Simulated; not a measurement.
## Bilayer HfNCl: surface electronic structure

How far below the vacuum do the levels of bilayer HfNCl lie, and where along the normal do they sit?

Method: DFT, PBEsol, plane-wave PAW, default files, scalar-relativistic, in the first sound run; inputs show where later runs differ.

### 1. Set-up

The cell holds 12 atoms: 4 Cl, 4 Hf and 4 N. Cell: a = 3.565 Å, b = 3.565 Å, c = 30.728 Å, α = 90.0°, β = 90.0°, γ = 120.0°. It derives from HfNCl. How the cell was made: sheets cut from a layered crystal; 2 sheets. Regions: L1, 1 atom (1 Cl); L2, 2 atoms (1 N and 1 Hf); L3, 2 atoms (1 Hf and 1 N); mid, 2 atoms (2 Cl); rest, 5 atoms (2 Hf, 2 N and 1 Cl). Vacuum lies along c.

### 2. Bands by layer

This is the main run. States are solved along the surface zone's path and weighed by where they lie along the normal, since photoemission sees the top layers.

Input file input.yaml:

```yaml
crystal:
  lattice:
    - [3.5645868965, -3.0e-10, 0.0]
    - [-1.782293448, 3.0870228065, 0.0]
    - [0.0, 0.0, 30.7283645814]
  atoms:
    - { symbol: Cl, position: [0.0, 0.0, 0.7447945757] }
    - { symbol: Hf, position: [0.3333333333, 0.6666666667, 0.686839397] }
    - { symbol: "N", position: [0.6666666667, 0.3333333333, 0.6726548666] }
    - { symbol: "N", position: [0.3333333333, 0.6666666667, 0.6172085818] }
    - { symbol: Hf, position: [0.6666666667, 0.3333333333, 0.6030409618] }
    - { symbol: Cl, position: [0.0, 0.0, 0.5454709455] }
    - { symbol: Cl, position: [0.3333333333, 0.6666666667, 0.4545290545] }
    - { symbol: Hf, position: [0.6666666667, 0.3333333333, 0.3969590382] }
    - { symbol: "N", position: [0.0, 0.0, 0.3827914182] }
    - { symbol: "N", position: [0.6666666667, 0.3333333333, 0.3273451334] }
    - { symbol: Hf, position: [0.0, 0.0, 0.313160603] }
    - { symbol: Cl, position: [0.3333333333, 0.6666666667, 0.2552054243] }
kpoints:
  mp_grid: { grid: [12, 12, 1] }
scf:
  occupations: { method: fermi_dirac, width: 0.02 }
  n_extra_bands: 12
hamiltonian:
  xc: pbesol
  pseudopotentials: { kind: paw }
output:
  forces: true
  write_potential: true
  volumetric_format: []
  efg: { contact_densities: true }
  dos:
    projected: true
    de: 0.05
    e_range: [-30, 12]
    method: { smearing: { sigma: 0.12, scheme: gaussian } }
  eigenstates:
    kpoints:
      - [0.33333333, 0.33333333, 0.0]
      - [0.3125, 0.3125, 0.0]
      - [0.29166667, 0.29166667, 0.0]
      - [0.27083333, 0.27083333, 0.0]
      - [0.25, 0.25, 0.0]
      - [0.22916667, 0.22916667, 0.0]
      # [... 30 more points ...]
      - [0.375, 0.25, 0.0]
      - [0.35416667, 0.29166667, 0.0]
    e_range: [-8.0, 6.0]
    unfold:
      supercell_matrix: [[1, 0, 0], [0, 1, 0], [0, 0, 1]]
      layers:
        axis: 3
        edges: [0.125032, 0.355068, 0.400136, 0.599864, 0.644931, 0.874967]
```

Run with:

```console
> dft run input.yaml --threads 4 --pin off --max-ram 12288MiB --backend cpu --events-out ev --progress --plain --runs-dir out
```

Numbers of over 12 decimals in the logs are rounded to 6 here.

The program printed:

```text
scf.n_extra_bands = 12 over 76 filled bands (N_el = 152.0): the run solves 88 bands
Hf: output.efg is read without spin–orbit coupling, which moves field gradients at and beside such atoms by some per cent and up to a factor of two; PAW files take it under magnetization.noncollinear and magnetization.spin_orbit
Engine: dft, aarch64-unknown-linux-gnu
Pseudopotentials: kind: paw
Pseudopotential: Cl, paw, valence charge 7, recommended cutoff 420 eV (normal), Cl.paw
Pseudopotential: Hf, paw, valence charge 26, recommended cutoff 420 eV (normal), Hf.paw
Pseudopotential: N, paw, valence charge 5, recommended cutoff 420 eV (normal), N.paw
Functional definition: PBEsol
  exchange = pbesol_x
  correlation = pbesol_c
Crystal: 12 atoms, lattice volume = 338.134 Å³
Basis set: ecut = 420 eV, 6529 PW (Γ), exchange–correlation on 48×48×432 points (8 copies of the dense FFT grid, shifted against one another)
Bands: 88, of which v1, the nominal top of the filled ones, is band 76 counted from 1 (75 counted from 0)
Symmetry: 12 space group operations
Space group: P-3m1 (ITA 164), of the structure as read, at distance tolerance 7.0e-5 Å
k-points: 19 of 144
Non-local potential: Cl, projectors of the file, l = 0: 2, l = 1: 2, l = 2: 2
Non-local potential: Hf, projectors of the file, l = 0: 3, l = 1: 2, l = 2: 2, l = 3: 3
Non-local potential: N, projectors of the file, l = 0: 2, l = 1: 2, l = 2: 1
PAW form: soft (Blöchl's): semilocal exchange-correlation on the pseudo side does not see the compensation charge
PAW frozen core: Cl, regenerated for the run's functional, and the local potential with it (the file was generated under x = pbe(κ = 0.804, μ = 0.219515), c = pbe(β = 0.066725))
PAW frozen core: Hf, regenerated for the run's functional, and the local potential with it (the file was generated under x = pbe(κ = 0.804, μ = 0.219515), c = pbe(β = 0.066725))
PAW frozen core: N, regenerated for the run's functional, and the local potential with it (the file was generated under x = pbe(κ = 0.804, μ = 0.219515), c = pbe(β = 0.066725))
PAW one-centre angular grid: Cl, 110 points (default); XC on 64 Gauss nodes
PAW one-centre angular grid: Hf, 590 points (default); XC on 64 Gauss nodes
PAW one-centre angular grid: N, 110 points (default); XC on 64 Gauss nodes
Initial density: superposition of atomic densities (neutral atoms: chi_scale 0, normalization atom), corrected by the library's trained network
Initial wavefunctions: pseudopotential atomic-orbital guess
Functional: x = pbesol(κ = 0.804, μ = 0.123457), c = pbesol(β = 0.046)
SCF iter   1: F=—  HF=-68172.261989 eV  |F-HF|=—  |Δ(HF+E_count)|=         —  Δρ=7.42e-3  dr2=4.10e-1  ethr=1.77e-3  ⟨swp⟩=7.6  Hψ=6659  notcnv=0  defer=6
preconditioner: auto → Resta (q_TF=auto, 2.388 Å⁻¹)  ε∞=3.2  [insulator: Δε(μ)=2.037 eV  Ē_g=16.304 eV  σ=0.020 eV  W_gap=1.00  n_scr=100 (ndim 8)  ℏωp=24.2 eV  f_vac=0.442  D(μ)=0.00/eV (n_scr^D=0)  ε∞_Penn≈3.2  vacuum switching on, ρ_ref=1.9e-2 e/Å³]
SCF iter   2: F=—  HF=-68172.185989 eV  |F-HF|=—  |Δ(HF+E_count)|=   7.60e-2  Δρ=1.91e-3  dr2=2.32e-2  ethr=2.70e-4  ⟨swp⟩=2.8  Hψ=2868  notcnv=0  defer=114
SCF iter   3: F=—  HF=-68172.184141 eV  |F-HF|=—  |Δ(HF+E_count)|=   1.85e-3  Δρ=1.06e-3  dr2=4.51e-3  ethr=1.52e-5  ⟨swp⟩=2.0  Hψ=2829  notcnv=0  defer=114
SCF iter   4: F=—  HF=-68172.183950 eV  |F-HF|=—  |Δ(HF+E_count)|=   1.92e-4  Δρ=4.73e-4  dr2=8.53e-4  ethr=2.97e-6  ⟨swp⟩=2.0  Hψ=2674  notcnv=0  defer=114
SCF iter   5: F=—  HF=-68172.184033 eV  |F-HF|=—  |Δ(HF+E_count)|=   8.32e-5  Δρ=1.40e-4  dr2=6.79e-5  ethr=5.61e-7  ⟨swp⟩=2.0  Hψ=2692  notcnv=0  defer=114
SCF iter   6: F=—  HF=-68172.184289 eV  |F-HF|=—  |Δ(HF+E_count)|=   2.56e-4  Δρ=5.87e-5  dr2=1.10e-5  ethr=4.47e-8  ⟨swp⟩=2.9  Hψ=2987  notcnv=0  defer=114
SCF iter   7: F=—  HF=-68172.184297 eV  |F-HF|=—  |Δ(HF+E_count)|=   8.73e-6  Δρ=1.74e-5  dr2=1.12e-6  ethr=7.21e-9  ⟨swp⟩=2.0  Hψ=2701  notcnv=0  defer=114
SCF iter   8: F=—  HF=-68172.184298 eV  |F-HF|=—  |Δ(HF+E_count)|=   9.68e-7  Δρ=1.07e-5  dr2=5.82e-7  ethr=7.34e-10  ⟨swp⟩=2.6  Hψ=3044  notcnv=0  defer=114
SCF iter   9: F=-68172.184298 eV  HF=-68172.184298 eV  |F-HF|=1.78e-9  |Δ(HF+E_count)|=   5.55e-8  Δρ=1.76e-6  dr2=1.20e-8  ethr=6.58e-11  ⟨swp⟩=18.6  Hψ=16555  notcnv=0
SCF 1 converged in 9 iterations: F = -68172.184298 eV  dr2 = 1.20e-8
  greatest PAW one-centre occupation: 0.998 electrons in one spin orbital (limit 2), on the Hf atom at site 10 (counted from 0), in its partial waves of l = 3
NSCF: frozen V_eff on 38 k-points
WARN: The output density's exchange-correlation potential varies sharply where the density is thin. Do not read a vacuum level from v_tot or v_xc, or from such a field of the output density. On a cell that repeats whose density bears no net charge and no dipole along the vacuum's axis use v_es (v_loc + v_h of the components); under efield.dipole_correction with no amplitude use v_es + v_field, which holds any externa [...]
SCF converged after 9 iterations
Free energy (F): -68172.184298 eV
Harris-Foulkes:  -68172.184298 eV  (|F-HF|=1.78e-9)
Internal energy: -68172.184298 eV  (E = F + TS)
E sigma→0 (E₀):  -68172.184298 eV
Fermi energy:    4.911235 eV
--- Per-component energies (eV) ---
  E_band       = -1580.573141
  E_kinetic    = 2861.744479
  E_local      = -240654.556677  (includes V_loc(G=0)·N_el)
  E_nonlocal   = -4650.804445
  E_hartree    = 118551.827635
  E_xc         = -1855.245335
  E_vxc        = -1856.908751  (∫ρ·V_xc dr)
  E_paw        = -30285.345952  (= ΣΔE_a)
  E_vpaw       = 5616.334367  (= ΣTr[D̂ρ^β])
  E_aug_tail   = 0.000754  (compensation charges beyond the density's cutoff)
  E_ewald      = 87854.764751
  E_core_change = 5.430490  (= ΣΔE_core)
  E_smearing   = -0.000000  (= −TS)
  E_closure    = 0.000000  (closes the sum)
  Σ components = -68172.184298   (vs F -68172.184298, Δ=0.00e0)
--- Forces (eV/Å), atoms counted from 1 ---
  atom   1  Cl     0.00000000     0.00000000     0.05374685
  atom   2  Hf     0.00000000     0.00000000     0.06573516
  atom   3  N     -0.00000000    -0.00000000     0.00422974
  atom   4  N     -0.00000000     0.00000000     0.01770082
  atom   5  Hf    -0.00000000    -0.00000000     0.01848109
  atom   6  Cl     0.00000000     0.00000000     0.00479183
  atom   7  Cl     0.00000000     0.00000000    -0.00479183
  atom   8  Hf     0.00000000     0.00000000    -0.01848109
  atom   9  N     -0.00000000    -0.00000000    -0.01770082
  atom  10  N      0.00000000     0.00000000    -0.00422974
  atom  11  Hf    -0.00000000    -0.00000000    -0.06573516
  atom  12  Cl     0.00000000    -0.00000000    -0.05374685
  max |Σ_I F_I| component: 9.71e-17 eV/Å
--- PAW observables at the nuclei: V_zz in 10²¹ V/m², potentials from the cell's mean, atoms counted from 1 ---
  atom   1  Cl V_zz =    +1.018319   η = 0.0000   by run symmetry: allowed
            electrostatic potential = -1773.185504 V   contact ρ = 24018.164932 e/Å³
  atom   2  Hf V_zz =   +13.412890   η = 0.0000   by run symmetry: allowed
            electrostatic potential = -14168.562882 V   contact ρ = 7519050.514941 e/Å³
  atom   3  N  V_zz =    -0.574596   η = 0.0000   by run symmetry: allowed
            electrostatic potential = -511.272515 V   contact ρ = 1404.479034 e/Å³
  atom   4  N  V_zz =    -0.564462   η = 0.0000   by run symmetry: allowed
            electrostatic potential = -511.278403 V   contact ρ = 1404.480223 e/Å³
  atom   5  Hf V_zz =   +13.546635   η = 0.0000   by run symmetry: allowed
            electrostatic potential = -14168.567587 V   contact ρ = 7519050.689603 e/Å³
  atom   6  Cl V_zz =    +0.675974   η = 0.0000   by run symmetry: allowed
            electrostatic potential = -1773.147082 V   contact ρ = 24018.344984 e/Å³
  atom   7  Cl V_zz =    +0.675974   η = 0.0000   by run symmetry: allowed
            electrostatic potential = -1773.147082 V   contact ρ = 24018.344984 e/Å³
  atom   8  Hf V_zz =   +13.546635   η = 0.0000   by run symmetry: allowed
            electrostatic potential = -14168.567587 V   contact ρ = 7519050.689603 e/Å³
  atom   9  N  V_zz =    -0.564462   η = 0.0000   by run symmetry: allowed
            electrostatic potential = -511.278403 V   contact ρ = 1404.480223 e/Å³
  atom  10  N  V_zz =    -0.574596   η = 0.0000   by run symmetry: allowed
            electrostatic potential = -511.272515 V   contact ρ = 1404.479034 e/Å³
  atom  11  Hf V_zz =   +13.412890   η = 0.0000   by run symmetry: allowed
            electrostatic potential = -14168.562882 V   contact ρ = 7519050.514941 e/Å³
  atom  12  Cl V_zz =    +1.018319   η = 0.0000   by run symmetry: allowed
            electrostatic potential = -1773.185504 V   contact ρ = 24018.164932 e/Å³
--- Band table (eV; the first three rows and the last of 19) ---
  k-point 0: bands = [... 72 lower, 2.4623, 2.4623, 3.6117, 3.8187, 7.1460, 7.1460, 7.1463, 7.1463, ... 8 higher]
  k-point 1: bands = [... 72 lower, 2.4224, 2.4759, 3.6423, 3.7693, 7.2018, 7.2079, 7.2130, 7.2360, ... 8 higher]
  k-point 2: bands = [... 72 lower, 2.3692, 2.4392, 3.5579, 3.5807, 7.3136, 7.3523, 7.3649, 7.3862, ... 8 higher]
  k-point 18: bands = [... 72 lower, 2.4155, 2.4155, 3.5998, 3.5998, 6.0233, 6.0233, 7.2917, 7.2917, ... 8 higher]
```

Run time: 36 s. Hardware: 4 threads of Arm Neoverse V1, shared host; peak memory 1.4 GiB.

Numbers from this step:

```
free energy                                                         : -68172.1843 eV
Fermi energy                                                        : 4.911 eV
symmetry operations                                                 : 12
gap on the k-mesh                                                   : 2.205 eV
zero of energy                                                      : valence-band maximum
share of occupied states in no projected shell                      : 0.0029 of the occupied states in the window
ionisation potential, upper face                                    : 6.560 eV
upper vacuum level less the lowest empty level (Kohn–Sham affinity) : 4.355 eV
ionisation potential, lower face                                    : 6.560 eV
```

A(k,E), total over k along the path and E. Zero: valence-band maximum.

Ten even steps from '0' (0.2 eV⁻¹) to '9' (7.6 eV⁻¹), each cell a mean:
```
001235555457775434444455641100
012333445544444444566543223210
322123334677777664322233211223
001220001112222110000001121000
222100000000000000000000002222
110000000000000000000000000011
000000000000000000000000000000
000000000000000000000000000000
000000000001110000000000000000
332111122333333332111111112233
112343321111111112334566654321
544455434457986544455444332345
456777898899789987764333345654
665555556754334666678876765566
443344576432222357655689876444
889877666777777766777666689998
998888987789998887777666778889
556666555677877655555554455665
554444433321112233332111111345
011110000000000000123222223210
000000000000000000000112110000
000000000000000000000000000000
```
Columns: k along the path (Å⁻¹) from 0 to 2.78; rows upwards: E (eV) from -6.61 to 4.70.

A(k,E), top over k along the path and E. Zero: valence-band maximum.

Values in eV⁻¹, 12 rows by 16 columns, each cell a mean:
```
0.19 0.38 0.77 0.98 0.99 0.92 1.15 1.04 0.83 0.85 1.02 0.98 0.92 0.80 0.36 0.19
0.45 0.37 0.48 0.51 0.71 0.99 1.12 1.09 0.91 0.67 0.40 0.45 0.50 0.41 0.36 0.45
0.44 0.40 0.13 0.08 0.09 0.12 0.14 0.13 0.11 0.08 0.07 0.07 0.09 0.20 0.43 0.44
0.11 0.08 0.05 0.05 0.06 0.07 0.07 0.07 0.06 0.05 0.05 0.05 0.05 0.06 0.08 0.11
0.15 0.12 0.09 0.09 0.12 0.19 0.23 0.22 0.16 0.10 0.09 0.09 0.10 0.10 0.12 0.15
0.51 0.58 0.56 0.52 0.51 0.48 0.51 0.49 0.50 0.52 0.55 0.71 0.82 0.82 0.67 0.52
0.96 1.05 1.20 1.26 1.25 1.49 1.69 1.66 1.34 1.17 1.10 0.86 0.72 0.71 0.86 0.96
1.06 0.95 0.96 1.13 1.29 0.99 0.68 0.76 1.19 1.35 1.36 1.47 1.51 1.34 1.06 1.06
1.59 1.67 1.50 1.45 1.36 1.35 1.40 1.40 1.32 1.39 1.31 1.24 1.31 1.48 1.62 1.58
1.34 1.23 1.32 1.24 1.24 1.34 1.40 1.37 1.31 1.12 1.13 1.13 1.01 1.03 1.19 1.35
0.42 0.45 0.40 0.34 0.28 0.19 0.15 0.16 0.23 0.37 0.48 0.46 0.40 0.45 0.48 0.43
0.06 0.07 0.06 0.06 0.06 0.05 0.05 0.05 0.05 0.06 0.08 0.14 0.20 0.15 0.08 0.07
```
Columns: k along the path (Å⁻¹) from 0 to 2.78; rows upwards: E (eV) from -6.61 to 4.70.

A(k,E), middle over k along the path and E. Zero: valence-band maximum.

Ten even steps from '_' (0.04 eV⁻¹) to '@' (3.01 eV⁻¹), each cell a mean:
```
______..::--------::--==++++==::::::::::::::::----::..______
____........::::----::::::::::::--::------::::..........____
......____....::----============----::............____......
____________________..........____________________..________
__....________________________________________________....__
____________________________________________________________
____________________________________________________________
____________________________________________________________
____________________________________________________________
______________....::::......::::......______________________
______................................::::::::::::::....____
::::::::::::------==++##%%%%**====------::::::..........::::
::::--======++****##@@@@%%@@@@%%##++==--::::::..::::----::::
------------====++**++------==****++++**####****++++--------
----::--====++**++--::......::--++**++++++**##%%##**++------
##%%%%%%##**++++++++==========++++++++++========++**##@@%%##
%%####****####++==================++++****++++++++******##%%
==++++++++==----------==++====--------==++++++++++++++++++==
++======------::::::::........::::::::::..............::==++
__......______________________________..::::......::::::..__
____________________________________________......__________
____________________________________________________________
```
Columns: k along the path (Å⁻¹) from 0 to 2.78; rows upwards: E (eV) from -6.61 to 4.70.

Peaks of A(k,E) at the labelled points: for each region the eleven nearest the zero at most, each over 6 % of that point's highest, and the highest may be left out; weight and spread sum the levels within three half widths or 0.3 eV, so near peaks share levels. Peaks of the spectral function, the first 40 of 76 rows:

```tsv
point	weight on	E (eV)	A (1/eV)	weight near the peak	rms spread of levels (eV)
K	total	-4.69	6.922	4	0.032
K	total	-3.87	9.406	6	0.086
K	total	-3.21	7.662	5	0.197
K	total	-2.31	6.759	4	0.059
K	total	-1.41	6.929	4	0.008
K	total	-0.23	3.528	2	0
K	total	2.21	3.378	2	0
K	total	3.47	3.419	2	0
K	top	-4.69	1.582	0.904	0.035
K	top	-3.87	2.444	1.531	0.077
K	top	-3.19	2.032	1.255	0.176
K	top	-2.31	1.771	0.998	0.034
K	top	-1.41	1.722	0.993	0.007
K	top	-0.23	0.88	0.499	0
K	top	2.21	0.844	0.5	0
K	top	3.47	0.855	0.5	0
K	middle	-4.71	2.629	1.536	0.024
K	middle	-3.85	3.002	1.953	0.095
K	middle	-3.21	2.992	2.17	0.208
K	middle	-2.31	1.487	0.854	0.069
K	middle	-1.41	1.496	0.855	0.006
K	middle	-0.23	0.304	0.137	0
K	middle	2.21	0.539	0.31	0
K	middle	3.47	0.727	0.421	0
Γ	total	-4.11	9.851	9	0.288
Γ	total	-3.51	8.946	6	0.144
Γ	total	-2.53	2.818	2	0.228
Γ	total	-2.05	3.314	4	0.424
Γ	total	-1.41	12.14	8	0.061
Γ	total	-0.13	2.935	2	0.104
Γ	total	3.33	7.26	6	0.196
Γ	total	3.71	4.953	6	0.196
Γ	total	4.55	7.867	6	0.133
Γ	top	-4.11	2.506	2.258	0.268
Γ	top	-3.51	2.321	1.631	0.157
Γ	top	-2.53	0.744	0.497	0.226
Γ	top	-2.05	0.757	0.563	0.338
Γ	top	-1.39	3.208	2.002	0.033
Γ	top	-0.15	0.732	0.491	0.103
Γ	top	3.33	1.794	1.481	0.196
```

The DOS has structure finer than the step of the table below, so its rows give means over 1 eV, whole bins alone (the curve runs from -17.1 to 4.47 eV). Peaks (eV: height): total -10.8: 222; Hf 4f -10.8: 221; Cl 3p -3.9: 7.74, -3.2: 8.76, -2.3: 7.23, -0.5: 1.64; N 2p -3.9: 5.48, -3.2: 4.11, -1.5: 4.72, -0.6: 6.16; Hf 5d -3.9: 3.52, -3.2: 3.65, 3.6: 7.11, 4.1: 5.69.

* holds the states left over by the projection beside any projected weight of its own. The DOS by E, zero at the valence-band maximum; means over each step; 7 of 9 lines; values in states/eV/cell:

```tsv
E (eV)	total	Hf 4f	Cl 3p	N 2p	Hf 5d	N 2s	Hf 6s
-16	0.00501	0	1.0e-5	1.3e-5	1.3e-5	4.0e-4	0.00132
-15	4.98	0.00734	0.0251	0.0179	0.209	0.120	0.456
-14	3.26	0.0145	0.0113	0.00959	0.220	0.130	0.0884
-13	6.69	0.426	0.0127	0.0340	1.15	4.14	0.439
-12	1.07	0.0890	0.00198	0.00116	0.226	0.706	0.00553
-11	55.5	54.8	0.0196	0.120	0.130	0.283	0.0395
-10	0.545	0.494	9.8e-4	0.00150	0.0147	0.0290	0.00211
-9	0	0	0	0	0	0	0
-8	0	0	0	0	0	0	0
-7	0	0	0	0	0	0	0
-6	0.393	0.00106	0.100	0.137	0.106	3.8e-4	0.0434
-5	4.12	0.0110	1.36	1.36	0.960	0.0201	0.301
-4	12.8	0.0197	5.70	3.62	2.68	0.103	0.301
-3	10.5	0.0199	5.80	2.34	1.94	0.0748	0.165
-2	11.3	0.0390	6.08	3.57	1.28	0.0415	0.0892
-1	6.93	0.0279	1.96	3.82	0.941	0.0107	0.0469
0	2.00	0.00736	0.349	1.39	0.182	0.00287	0.0211
1	0	0	0	0	0	0	0
2	0.367	2.3e-4	0.0205	0.0453	0.291	1.7e-4	0.00356
3	2.53	0.00157	0.0504	0.279	2.04	0.0111	0.0697
```

Sums over each group's atoms; a table of it gives point samples, which can step over narrow peaks. The DOS of the group by E, zero at the valence-band maximum; 7 of 21 lines; values in states/eV:

```tsv
E (eV)	other layers: Hf 4f	layer 3: Hf 4f	layer 2: Hf 4f	middle: Cl 3p	other layers: N 2p	layer 1: Cl 3p	other layers: Cl 3p
-16	0	0	0	0	0	0	0
-15	0.00195	0.00111	8.4e-4	0.0121	0.00765	0.00386	0.00386
-14	0	0	0	1.9e-5	3.8e-5	4.1e-5	4.1e-5
-13	0.174	0.0869	0.0873	0.00644	0.0211	0.00288	0.00288
-12	0	0	0	0	0	0	0
-11	37.3	18.5	18.8	0.0101	0.0864	0.00487	0.00487
-10	0	0	0	0	0	0	0
-9	0	0	0	0	0	0	0
-8	0	0	0	0	0	0	0
-7	0	0	0	0	0	0	0
-6	0	0	0	0.00168	0.00203	6.5e-4	6.5e-4
-5	0.00694	0.00346	0.00348	0.910	0.785	0.251	0.251
-4	0.0119	0.00590	0.00597	3.20	2.29	2.01	2.01
-3	0.00907	0.00466	0.00441	2.67	0.987	1.35	1.35
-2	0.0180	0.00788	0.0101	2.61	1.66	1.65	1.65
-1	0.00980	0.00494	0.00486	0.356	1.42	0.163	0.163
0	0.00150	7.6e-4	7.4e-4	0.0966	0.285	0.0425	0.0425
1	0	0	0	0	0	0	0
2	0	0	0	0.00304	0.00542	0.00154	0.00154
3	5.9e-4	3.0e-4	3.0e-4	0.0113	0.108	0.00576	0.00576
4	0.00153	7.7e-4	7.6e-4	0.162	0.276	0.0821	0.0821
```

This run's widths, added to any smearing of the DOS itself: Gaussian 0.6 eV, Lorentzian 0.2 eV plus 0.03 an eV of depth. Table of intensity by binding energy, zero at the valence-band maximum; values in % of the maximum within 13 eV:

```tsv
binding energy (eV)	21.2 eV	60 eV	1486.7 eV	5414.7 eV	5950 eV
-1	1.85	1.43	0.104	0.162	0.171
0	16.5	13.4	0.261	0.621	0.676
1	50.7	37.8	0.735	2.07	2.26
2	83.9	56.5	1.37	3.53	3.85
3	81.9	51.1	1.56	4.55	4.98
4	94.6	61.0	1.82	5.69	6.27
5	33.4	21.5	0.924	2.62	2.88
6	6.37	4.66	0.587	0.931	0.986
7	1.63	1.94	0.786	0.889	0.906
8	0.873	2.16	1.42	1.50	1.51
9	0.561	4.12	3.48	3.57	3.58
10	-	21.5	20.8	20.9	20.9
11	-	89.0	88.8	88.8	88.8
12	-	16.5	9.30	10.3	10.5
13	-	23.4	3.93	6.87	7.36
14	-	17.3	2.32	6.97	7.82
15	-	16.8	1.99	7.75	8.82
16	-	2.93	0.612	1.46	1.62
17	-	1.19	0.353	0.620	0.669
```

(Continued in part 2 of 2.)

[Logs are printed without paths, hosts, clocks, repeated set-up lines and the standing remarks that a program may print on its own settings, such as how far it seeks lower states.]

[Hosts, paths, dates, database ids (printed as entryN), source tags and the programs' standing remarks are cut or masked in the printed files.]

[Maps of the electrostatic potential energy from the program leave out the sawtooth potential of an applied field or a dipole correction, so their vacuum need not be flat; work functions include it.]
